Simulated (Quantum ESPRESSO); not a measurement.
## λ and ρ(T) of Pd (Fm-3m) from pw.x, ph.x and EPW

How strongly do phonons scatter the electrons of Pd (Fm-3m), and how dense must the meshes be?

Method: DFT LDA, scalar-relativistic, plane waves, PseudoDojo 0.4.1 norm-conserving pseudopotentials, in Quantum ESPRESSO 7.5.

The experiments to compare with:

“Nearly itinerant ferromagnetism in CaNi2 and CaNi3” (2012, arxiv:1204.6355) quotes from earlier work for Pd (bulk crystal): Sommerfeld coefficient γ (elemental Pd, earlier literature) 9.45 mJ/(mol K²).

In doubt: a PseudoDojo file used here is known to give poor structures and forces, which bears on pressures, cells, forces and phonons.

### 1. Set-up

Symmetry: Fm-3m, No. 225, cubic system. Conventional cell: a = 3.893 Å, b = 3.893 Å, c = 3.893 Å, α = 90.00°, β = 90.00°, γ = 90.00°. Nearest to Pd lie 12 Pd at 2.75 Å.

Structure file:

```cif
data_structure
_symmetry_space_group_name_H-M 'Fm-3m'
_symmetry_Int_Tables_number 225
_cell_length_a 3.8930
_cell_length_b 3.8930
_cell_length_c 3.8930
_cell_angle_alpha 90.000
_cell_angle_beta 90.000
_cell_angle_gamma 90.000
_cell_volume 59.00
loop_
_atom_site_label
_atom_site_type_symbol
_atom_site_symmetry_multiplicity
_atom_site_Wyckoff_symbol
_atom_site_fract_x
_atom_site_fract_y
_atom_site_fract_z
_atom_site_occupancy
Pd1 Pd 4 a 0.00000 0.00000 0.00000 1
```

### 2. Relaxation

The cell is relaxed under the functional used for all that follows.

relax.in

```
&control
   calculation = 'vc-relax'
   prefix = 'x'
   outdir = './tmp'
   pseudo_dir = './pseudo'
   tprnfor = .true.
   tstress = .true.
   etot_conv_thr = 1.0d-05
   forc_conv_thr = 4.0d-04
/
&system
   ibrav = 0
   nat = 1
   ntyp = 1
   ecutwfc = 82.0
   occupations = 'smearing'
   smearing = 'mv'
   degauss = 0.02
/
&electrons
   conv_thr = 1.0d-11
/
&ions
/
&cell
   press_conv_thr = 0.4
/
ATOMIC_SPECIES
 Pd    106.4200  Pd.upf
CELL_PARAMETERS angstrom
     0.000000000    1.946500000    1.946500000
     1.946500000    0.000000000    1.946500000
     1.946500000    1.946500000    0.000000000
ATOMIC_POSITIONS crystal
 Pd     0.000000000   0.000000000   0.000000000
K_POINTS automatic
 12 12 12 0 0 0
```

Run with:

```bash
$ OMP_NUM_THREADS=1 mpirun -n 16 pw.x -nk 16 -in relax.in > relax.out
```

The program printed:

```text
Program PWSCF v.7.5

     This program is part of the open-source Quantum ESPRESSO suite
     for quantum simulation of materials; please cite
         "P. Giannozzi et al., J. Phys.:Condens. Matter 21 395502 (2009);
         "P. Giannozzi et al., J. Phys.:Condens. Matter 29 465901 (2017);
         "P. Giannozzi et al., J. Chem. Phys. 152 154105 (2020);
     in publications or presentations arising from this work. More details at

     Message from routine setup:
     using ibrav=0 with symmetry is DISCOURAGED, use correct ibrav instead

     G-vector sticks info
     --------------------
     sticks:   dense  smooth     PW     G-vecs:    dense   smooth      PW
     Sum         595     595    199                 9841     9841    1807

     Using Slab Decomposition

     bravais-lattice index     =            0
     lattice parameter (alat)  =       5.2020  a.u.
     unit-cell volume          =      99.5382 (a.u.)^3
     number of atoms/cell      =            1
     number of atomic types    =            1
     number of electrons       =        18.00
     number of Kohn-Sham states=           13
     kinetic-energy cutoff     =      82.0000  Ry
     charge density cutoff     =     328.0000  Ry
     scf convergence threshold =      1.0E-11
     mixing beta               =       0.7000
     number of iterations used =            8  plain     mixing
     energy convergence thresh.=      1.0E-05
     force convergence thresh. =      4.0E-04
     press convergence thresh. =      4.0E-01
     Exchange-correlation= SLA  PW   NOGX NOGC
                           (   1   4   0   0   0   0   0)
     nstep                     =           50

     celldm(1)=   5.201975  celldm(2)=   0.000000  celldm(3)=   0.000000
     celldm(4)=   0.000000  celldm(5)=   0.000000  celldm(6)=   0.000000

     crystal axes: (cart. coord. in units of alat)
               a(1) = (   0.000000   0.707107   0.707107 )
               a(2) = (   0.707107   0.000000   0.707107 )
               a(3) = (   0.707107   0.707107   0.000000 )
[...]
number of Kohn-Sham states=           13
     number of k points=    72  Marzari-Vanderbilt smearing, width (Ry)=  0.0200
     estimated scf accuracy    <       0.28111028 Ry
     estimated scf accuracy    <       0.25502879 Ry
     estimated scf accuracy    <       0.00065369 Ry
     estimated scf accuracy    <       0.00002792 Ry
     estimated scf accuracy    <       0.00000093 Ry
     estimated scf accuracy    <       0.00000017 Ry
     estimated scf accuracy    <          8.9E-10 Ry
     estimated scf accuracy    <          8.2E-11 Ry
     the Fermi energy is    20.6925 ev
!    total energy              =    -269.92643294 Ry
     estimated scf accuracy    <          6.0E-14 Ry
     convergence has been achieved in  10 iterations
          total   stress  (Ry/bohr**3)                   (kbar)     P=       -0.26
   JOB DONE.
```

It took 6.4 s on 16 MPI ranks of Arm Neoverse V1, shared host.

Numbers from this step:

- free energy: -3672.5362 eV
- pressure: -0.02600 GPa
- volume per atom: 14.10 Å³/atom

The volume ends at 14.10 Å³ an atom, -4.4 % from the start.

### 3. Ground state

Linear response needs a tightly converged ground state.

scf.in

```
&control
   calculation = 'scf'
   prefix = 'x'
   outdir = './tmp'
   pseudo_dir = './pseudo'
   tprnfor = .true.
   tstress = .true.
/
&system
   ibrav = 0
   nat = 1
   ntyp = 1
   ecutwfc = 82.0
   occupations = 'smearing'
   smearing = 'mv'
   degauss = 0.02
/
&electrons
   conv_thr = 1.0d-12
/
ATOMIC_SPECIES
 Pd    106.4200  Pd.upf
CELL_PARAMETERS angstrom
     0.000000000    1.917322100    1.917322100
     1.917322100    0.000000000    1.917322100
     1.917322100    1.917322100    0.000000000
ATOMIC_POSITIONS crystal
 Pd     0.000000000   0.000000000   0.000000000
K_POINTS automatic
 12 12 12 0 0 0
```

Run with:

```bash
$ OMP_NUM_THREADS=1 mpirun -n 16 pw.x -nk 16 -in scf.in > scf.out
```

The program printed:

```text
[banner, memory and clock lines left out]
[...]
number of Kohn-Sham states=           13
     number of k points=    72  Marzari-Vanderbilt smearing, width (Ry)=  0.0200
     estimated scf accuracy    <       0.26250595 Ry
     estimated scf accuracy    <       0.21335061 Ry
     estimated scf accuracy    <       0.00063717 Ry
     estimated scf accuracy    <       0.00002440 Ry
     estimated scf accuracy    <       0.00000046 Ry
     estimated scf accuracy    <       0.00000012 Ry
     estimated scf accuracy    <          2.8E-10 Ry
     estimated scf accuracy    <          4.7E-11 Ry
     estimated scf accuracy    <          4.1E-12 Ry
     the Fermi energy is    20.6925 ev
!    total energy              =    -269.92643294 Ry
     estimated scf accuracy    <          2.0E-14 Ry
     convergence has been achieved in  10 iterations
          total   stress  (Ry/bohr**3)                   (kbar)     P=       -0.25
```

The job ended after 2 s (16 MPI ranks; 31 s of CPU time).

This step gave:

```
Fermi energy : 20.69 eV
pressure     : -0.02500 GPa
```

The Fermi level lies at 20.69 eV and the pressure is -0.025 GPa.

(Part 1 of 4 ends here.)

[The logs of pw.x and epw.x are selected lines.]

[Logs are printed without paths, hosts, clocks, repeated set-up lines and the standing remarks that a program may print on its own settings, such as how far it seeks lower states.]

[Hosts, paths, dates, database ids (printed as entryN), source tags and the programs' standing remarks are cut or masked in the printed files.]
